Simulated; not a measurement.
# MgO (Fm-3m): V_O-V_Mg, q = 0, part 2 of 2

Aim: the structure, spin and electronic states of V_O-V_Mg in MgO (Fm-3m) with charge 0. The model is a cell of 54 host atoms with 1 O and 1 Mg taken out.

Plane-wave PAW DFT, r2SCAN; relaxation and single points of a defect supercell.

So far: The structure; Geometry, r2SCAN.

## (2) Geometry, r2SCAN (continued)

Level of this step: plane-wave PAW DFT, r2SCAN; relaxation of all atoms of a defect supercell; PAW set soft_1.

Relaxation path:

```tsv
step	energy less that of the first step (eV)	largest force component (eV/Å)
1	0.0000	1.7943
2	-1.1353	0.6789
3	-1.5095	0.2171
4	-1.5088	0.2886
5	-1.5208	0.0147
6	-1.5209	0.0102
7	-1.5210	0.0056
8	-1.5211	0.0036
```

Relaxation step 4 was tried and not accepted.

The atoms that moved most (Å, from the sites as typed, ahead of the random displacement, the mean shift of all atoms taken out):

```tsv
atom	dx	dy	dz	length
O29	-0.014	0.131	0.000	0.132
O16	-0.021	-0.127	0.004	0.129
O12	-0.016	-0.001	-0.115	0.116
O33	-0.017	-0.004	0.103	0.104
O18	0.103	0.006	-0.007	0.104
Mg45	0.037	0.084	-0.003	0.091
Mg32	0.035	-0.081	0.000	0.089
Mg13	-0.074	0.000	0.046	0.087
```

The largest force component ends at 0.0036 eV/Å, within the tolerance of 0.02 eV/Å. The energy fell by 1.52 eV, counted from the randomly displaced start.

The atoms nearest to the centre after the run:

```tsv
atom	distance (Å)
Mg49	2.400
Mg28	2.400
Mg45	2.411
Mg32	2.413
O33	2.436
O12	2.448
O16	2.457
O29	2.462
```

## (3) Single point on the relaxed structure

The relaxed structure is kept and the sampling changed to a 2×2×2 shifted mesh. This run also reports how far each state near the gap is spread, and the spin density at the nuclei.

The sampling is now a 2×2×2 shifted mesh.

Input file q0_M2.point/input.yaml:

```yaml
crystal:
  checkpoint: "../q0_M2.relax.run"
  host: checkpoint
basis:
  ecutwfc: 500
  xc_grid: 2
hamiltonian:
  xc: r2scan
  pseudopotentials: { kind: paw, paw: { folder: soft_1 } }
kpoints:
  mp_grid: { grid: [2, 2, 2], shift: [0.5, 0.5, 0.5] }
magnetization:
  spin_polarized: true
  initial_magnetization: 2
  spin_locking: { lock_magnetization: hard }
scf:
  occupations: { method: fermi_dirac, width: 0.01 }
  max_iter: 80
output:
  forces: true
  eigenvalues: true
  charged_corrections:
    epsilon: 3.24
    static_epsilon: 10.37
    defect_position: [0.416667, 0.583333, 0.583333]
  eigenstates: { localisation: true }
  populations: true
  efg: {}
  band_densities: [{ bands: [v1, v1] }, { bands: [c1, c1] }]
  write_density: true
  write_potential: true
  volumetric_format: npy
checkpoint:
  read: "../q0_M2.relax.run"
  write: "../q0_M2.point.run"
  compress: false
  write_wavefunctions: false
  write_every: 100000
```

Run with:

```console
> dft run input.yaml --threads 4 --pin off --max-ram 7536MiB --backend cpu --events-out ev --progress --plain --runs-dir out
```

Numbers of over 12 decimals in the logs are rounded to 6 here.

Output:

```text
[...]
crystal.checkpoint: the structure is that of <dir>, a `relax` run, at its step 8: its result, under r2scan at a charge of 0 e; 52 atoms read, 0 with a starting moment; crystal.structure_sha256 for this input is
[...]
Crystal: 52 atoms, lattice volume = 502.776 Å³
Basis set: ecut = 500 eV, 12675 PW (Γ), exchange–correlation on 144×144×144 points (8 copies of the dense FFT grid, shifted against one another)
Bands: 261, of which v1, the nominal top of the filled ones, is band 208 counted from 1 (207 counted from 0)
Symmetry: 1 space group operations
[...]
k-points: 4 of 8 (time reversal used)
[...]
Stability of the state it starts from, as read at its close in the collinear treatment: not read, because the mixer in use, unlike msr1, does not test its closes by its own steps (another_mixer); its run was given moments
Starting moments: Σ|m| = 2 μB on 52 of 52 sites; this step starts from the density that it was given
[...]
SCF iter  17: F=-64949.520694 eV  HF=-64949.520694 eV  |F-HF|=1.75e-9  |Δ(HF+E_count)|=   1.20e-8  Δρ=9.43e-7 (↑5.43e-7 ↓9.43e-7)  dr2=8.50e-9  dr2_τ=1.36e-10  dr2_m=5.78e-10  M=2.000 μB ∫|m|=2.176 μB  ethr=6.57e-12  ⟨swp⟩=7.0  Hψ=10082  notcnv=0
SCF 1 converged in 17 iterations: F = -64949.520694 eV  dr2 = 8.50e-9
[...]
this state was not tested for a lower state beside it, because the mixer in use, unlike msr1, does not test its closes by its own steps (another_mixer; see scf.mixing.algorithm and scf.lower_state_search)
SCF converged after 17 iterations
Magnetization: 2.0000 μB (209.0000 up, 207.0000 down)
Absolute magnetization: 2.1670 μB (∫|ρ↑−ρ↓|, with the PAW one-centre terms)
[...]
Per-site moments (μB) at R_I (Å): [(0.000772763, 0.832934), (0.029898, 0.865283), (0.000863188, 0.823627), [... 49 left out ...]
Free energy (F): -64949.520694 eV
[...]
Internal energy: -64949.516978 eV  (E = F + TS)
E sigma→0 (E₀):  -64949.518836 eV
Entropy (-TS):   -0.003716 eV (-0.071 meV/atom)
Fermi energy:    8.460884 (↑ 11.650763, ↓ 7.243973) eV
[...]
--- Forces (eV/Å), atoms counted from 1 ---
  atom   1  Mg     0.01089663     0.05347263    -0.09609564
  atom   2  O     -0.00633148    -0.01254697    -0.01218423
  [... 9 atoms left out ...]
  atom  12  O     -0.04001135     0.03439339     0.04079497
  [... 3 atoms left out ...]
  atom  16  O      0.05484732     0.08565967    -0.03576039
  atom  17  Mg    -0.01628902    -0.05355016    -0.03864781
  [... 7 atoms left out ...]
  atom  25  Mg     0.02968709     0.05522163    -0.04648627
  [... 2 atoms left out ...]
  atom  28  Mg    -0.06051915    -0.01213252     0.05584978
  atom  29  O     -0.04961520    -0.14276106    -0.03587516
  [... 2 atoms left out ...]
  atom  32  Mg    -0.07034962     0.02556554     0.00166465
  atom  33  O      0.01351026     0.01631051    -0.00218825
  [... 11 atoms left out ...]
  atom  45  Mg    -0.07731638    -0.07484421     0.03073543
  [... 3 atoms left out ...]
  atom  49  Mg     0.06611324     0.00060003     0.03190684
  [... 3 atoms left out ...]
  max |Σ_I F_I| component: 1.14e-2 eV/Å
--- PAW observables at the nuclei: V_zz in 10²¹ V/m², potentials from the cell's mean, atoms counted from 1 ---
  [... 22 lines on atoms farther from the defect left out ...]
  atom  12  O  V_zz =    -0.809305   η = 0.7311   by run symmetry: allowed
            electrostatic potential = -624.063084 V   contact ρ = 2153.914116 e/Å³   contact ρ_s (e/Å³): all electrons +0.192672, valence +0.357722
  [... 6 lines on atoms farther from the defect left out ...]
  atom  16  O  V_zz =    -0.909761   η = 0.3829   by run symmetry: allowed
[...]
atom  17  Mg V_zz =    -0.365618   η = 0.2537   by run symmetry: allowed
[...]
atom  25  Mg V_zz =    -0.373793   η = 0.2612   by run symmetry: allowed
[...]
atom  28  Mg V_zz =    +1.301192   η = 0.4681   by run symmetry: allowed
[...]
atom  29  O  V_zz =    -0.960496   η = 0.7801   by run symmetry: allowed
[...]
atom  32  Mg V_zz =    +1.345483   η = 0.4225   by run symmetry: allowed
[...]
atom  33  O  V_zz =    +3.755671   η = 0.3065   by run symmetry: allowed
[...]
atom  45  Mg V_zz =    +1.331935   η = 0.3257   by run symmetry: allowed
[...]
atom  49  Mg V_zz =    +1.360493   η = 0.2610   by run symmetry: allowed
[...]
--- Band table (eV; the first three rows and the last of 8) ---
[...]
[... further k-points left out ...]
--- Löwdin populations: 52 sites ---
  site symbol       q [e]    m [muB]
     0     Mg      8.4321    -0.0035
     1      O      7.4059     0.0325
  [... 9 atoms left out ...]
    11      O      7.3773     0.1060
  [... 3 atoms left out ...]
    15      O      7.3721     0.1141
    16     Mg      8.4316    -0.0018
  [... 7 atoms left out ...]
    24     Mg      8.4313    -0.0020
  [... 2 atoms left out ...]
    27     Mg      8.5138     0.0886
    28      O      7.3669     0.1234
  [... 2 atoms left out ...]
    31     Mg      8.5118     0.0862
    32      O      7.3071     0.2135
  [... 11 atoms left out ...]
    44     Mg      8.5120     0.0864
  [... 3 atoms left out ...]
    48     Mg      8.5141     0.0897
  [... 3 atoms left out ...]
  spilling = 0.009172 (of n_electrons = 416.000000)
--- Band densities, each state counted as filled ---
  window                                       electrons  max residual (eV)  cut levels
  bands: [v1, v1]                    1.000000 + 1.000000             2.3e-6           0
  bands: [c1, c1]                    1.000000 + 1.000000             2.8e-4           0
```

Wall time 3.5 min (4 threads of Arm Neoverse V1, shared host); peak memory 3.7 GiB.

Under r2SCAN at a 2×2×2 shifted mesh the largest force component on this structure is 0.14 eV/Å, so it isn't at rest in these settings.

From eigenstates.tsv, first k-point; energies on the run's zero. The participation number counts the atoms that a state is spread over, of 52; bands count from 0.

```tsv
spin	band	energy (eV)	occupation	participation	largest share on	share
down	200	6.751	1.00	16.1	O46	0.12
down	201	6.759	1.00	21.7	O44	0.09
down	202	6.805	1.00	19.6	O50	0.10
down	203	6.832	1.00	22.3	O12	0.07
down	204	6.964	1.00	13.1	O18	0.17
down	205	7.208	0.97	11.5	O12	0.18
down	206	7.255	0.24	10.4	O29	0.22
down	207	7.311	0.00	7.4	O33	0.28
down	208	11.320	0.00	11.8	Mg43	0.13
down	209	13.815	0.00	49.5	Mg43	0.03
down	210	15.044	0.00	33.6	Mg45	0.06
up	203	6.716	1.00	18.9	O46	0.10
up	204	6.752	1.00	23.8	O12	0.08
up	205	6.889	1.00	11.7	O12	0.16
up	206	7.020	1.00	26.8	O46	0.06
up	207	7.047	1.00	24.4	O12	0.08
up	208	9.456	1.00	10.5	Mg43	0.15
up	209	13.616	0.00	50.3	Mg45	0.03
up	210	14.651	0.00	19.6	Mg45	0.10
up	211	14.803	0.00	12.8	Mg49	0.13
up	212	15.283	0.00	23.0	Mg43	0.12
up	213	15.774	0.00	46.0	Mg49	0.04
```

Valence electrons by atom (Löwdin), nearest atoms first, with the excess over far atoms of the same element, which can also hold differences between inequivalent host sites (the log counts sites from 0):

```tsv
atom	distance from the centre (Å)	electrons	excess
Mg49	2.40	8.514	0.077
Mg28	2.40	8.514	0.077
Mg45	2.41	8.512	0.075
Mg32	2.41	8.512	0.075
O33	2.44	7.307	-0.107
O12	2.45	7.377	-0.036
O16	2.46	7.372	-0.042
O29	2.46	7.367	-0.047
```

The largest moments in the atoms' spheres: O33 0.19, O18 0.17, O29 0.11, O16 0.10, O12 0.09, O48 0.06 μB.

Isotropic hyperfine couplings from the contact spin densities (Fermi contact term with core polarisation, no dipolar part), the largest:

```tsv
atom	isotope	distance from the centre (Å)	contact spin density (e/Å³)	A (MHz)
O33	17O	2.44	0.302	-13.5
O26	17O	3.76	0.240	-10.8
O38	17O	3.76	0.238	-10.7
O22	17O	3.76	0.237	-10.6
O42	17O	3.76	0.233	-10.5
Mg43	25Mg	3.21	0.515	-10.4
O29	17O	2.46	0.204	-9.1
O16	17O	2.46	0.195	-8.7
O12	17O	2.45	0.193	-8.7
O44	17O	3.14	0.185	-8.3
```

Spin density in the ac plane at fractional y = 0.583, through the centre.

Ten even steps from '_' (-0.001 e/Å³) to '@' (0.073 e/Å³), each cell a mean:
```
__________________________________________________
__________________________________________________
__________________________________________________
______::..__________..::..________________________
______--==..________..==--..______________________
______..--..__________::--..______________________
________________________..________________________
__________________________________________________
________________........__________________________
______________....::::::::..______________________
______________..::--======--..____________________
______________..--++******++==..__________________
______________..--++##%%%%%%**--..________________
________________..==##@@@@@@%%++::________________
__________________::++##@@@@%%**--..______________
____________________::==******++--..______________
______________________..::------..________________
__________________________......__________________
__________________________________________________
__________________________________________________
__________________________________________________
__________________________________________________
__________________________________________________
__________________________________________________
```
Columns run along a (8.9 Å), rows up along c (8.9 Å).

Electrostatic potential energy in the ac plane at fractional y = 0.583, through the centre. With pseudopotentials it is smooth inside the atoms' cores, unlike the true potential.

Values in eV, 13 rows by 16 columns, each cell a mean:
```
 -1  -4   6  10  10   2  -4   5  10  11   7  -1   3   9  11   9
 10   8   9  12  13  12  10   7  10  11  11  10   6   9  11  11
  6   7   4  13  14  14  14   7   6   8   4   8   1  -3   9   6
-14  -2   9  13  14  15  15  14  12   6 -11 -10   5   9   9   0
 -5  -6   6  12  14  14  14  14  13  10   1  -9   1   9  11   7
 10   7   8  11  12  13  14  14  13  11  10   8   7  10  11  11
  9   5  -5   8   9   8  11  13  12   9   8   9  -1   0   9   8
 -7   4   5   7   4  -5   3  10  11   7  -3  -3   6   5   8  -1
-13  -7   7  10   7  -7  -7   6  10   9  -1 -13   0   9  10   3
  7   5   8  11  11   8   6   8  10  11  10   6   6   9  11  10
 11   5   1  10  10  10   9  -1   8  10  10  10   0   5  11  10
  2   6  -1   6   5   1   7   2   3   7   0   3   4   0   8   4
-16  -6   8  10   4 -15 -10   6  11   8  -8 -16   1  10  10   0
```
Columns run along a (8.9 Å; values clipped at the 3rd and 97th percentile), rows up along c (8.9 Å).

Valence density in the ac plane at fractional y = 0.583, through the centre. It is the smooth field of the valence electrons, not physical close to the nuclei.

Values in e/Å³, 13 rows by 16 columns, each cell a mean:
```
0.4 0.4 0.1 0.1 0.1 0.2 0.4 0.2 0.1 0.1 0.1 0.3 0.2 0.1 0.1 0.1
0.3 0.7 0.5 0.1 0.1 0.1 0.4 0.7 0.4 0.1 0.1 0.4 0.8 0.5 0.1 0.1
0.2 0.7 1.0 0.4 0.1 0.0 0.2 0.8 0.9 0.3 0.1 0.3 1.1 1.4 0.5 0.1
1.0 0.4 0.4 0.3 0.1 0.0 0.0 0.2 0.4 0.3 0.7 0.8 0.3 0.5 0.4 0.3
0.5 0.4 0.1 0.1 0.0 0.0 0.0 0.0 0.1 0.1 0.3 0.7 0.2 0.1 0.1 0.1
0.2 0.5 0.4 0.1 0.1 0.0 0.0 0.0 0.0 0.1 0.1 0.3 0.5 0.3 0.1 0.1
0.2 0.9 1.5 0.6 0.1 0.1 0.1 0.1 0.1 0.1 0.1 0.4 1.3 1.2 0.3 0.1
0.5 0.4 0.9 0.7 0.3 0.3 0.1 0.1 0.1 0.1 0.2 0.3 0.5 0.9 0.5 0.3
1.0 0.4 0.2 0.2 0.2 0.5 0.4 0.1 0.1 0.1 0.2 0.7 0.2 0.2 0.2 0.2
0.2 0.3 0.2 0.1 0.1 0.1 0.3 0.3 0.1 0.1 0.1 0.3 0.3 0.2 0.1 0.1
0.3 0.9 1.1 0.4 0.1 0.2 0.6 1.3 0.6 0.2 0.1 0.4 1.2 0.9 0.2 0.1
0.2 0.6 1.3 0.8 0.2 0.2 0.3 1.0 1.0 0.3 0.2 0.3 0.8 1.2 0.5 0.2
1.3 0.5 0.3 0.3 0.2 1.1 0.7 0.2 0.3 0.2 0.6 1.1 0.3 0.3 0.2 0.2
```
Columns run along a (8.9 Å), rows up along c (8.9 Å).

From the caveats of place-levels on the r2SCAN run of this state at a 2×2×2 shifted mesh, each cut to its opening words:

- charge 0 (2 μB): its alignment with the host at atomic sites is doubtful: the cell is too small to show whether the defect's potential has decayed: take a larger one
- charge 0 (2 μB): the far atoms show a dipole or second moment of the defect's charge, for which the correction takes or leaves out 1.203 eV: further moments aren't read, and [...]
- charge 0 (2 μB): its moments are held at its close (magnetization.spin_locking), by a field of 1.217 eV a Bohr magneton, and its energy and levels are of the state that this [...]
- charge 0 (2 μB): flagged: stability check not made

## (4) What came out

```yaml
charge: 0
total_moment: 2.00 μB, locked in the input
energy_over_the_lowest_state_of_this_charge_uncorrected: 2.66 eV
energy_gained_in_the_first_finished_relaxation_of_this_state_as_set_up: 1.52 eV, from the randomly displaced start
largest_displacement_from_the_ideal_sites: 0.13 Å
atoms_nearest_to_the_centre: Mg 2.40, Mg 2.40, Mg 2.41, Mg 2.41, O 2.44, O 2.45, O 2.46, O 2.46 Å
states_at_the_filling_edge: filled in part
largest_moment_in_an_atom_s_sphere: 0.19 μB on O33
```

In words: At charge 0 the cell relaxes by 1.52 eV from its start (a figure that depends in part on that start) in its first finished relaxation; after the last one (r2SCAN) atoms stand up to 0.13 Å from the ideal sites. place-levels (r2SCAN) holds charge 0 at 0 μB (lowest) and 2 μB (2.66 eV over the lowest), and puts (+1/0) at 0.00 eV (with band filling) and (0/−1) at 3.03 eV above the valence top, with a gap of 5.68 eV. Another run of this charge, with another spin or start, lies 2.66 eV lower under r2SCAN at a 2×2×2 shifted mesh, so this is not the ground state. The energy fell by 1.521 eV from the randomly displaced start; against the sites as typed, O29 ends farthest off, by 0.13 Å, once the mean shift is taken out. Under r2SCAN at a 2×2×2 shifted mesh, some levels at the filling edge are filled in part, under a smearing of 0.01 eV. What this leaves open: the images are only 8.9 Å apart; r2SCAN makes the gap too small and tends to spread out bound carriers; force components of up to 0.14 eV/Å remain in a run at the final settings.

[Logs are printed without paths, hosts, clocks, repeated set-up lines and the standing remarks that a program may print on its own settings, such as how far it seeks lower states.]

[Hosts, paths, dates, database ids (printed as entryN), source tags and the programs' standing remarks are cut or masked in the printed files.]

[A defect's name tells the site on which it was built; relaxed atoms can leave that site.]

[For some hosts the program warned that the k-mesh of the response run may be too coarse for force constants and the static dielectric constant; such warnings are not shown here.]
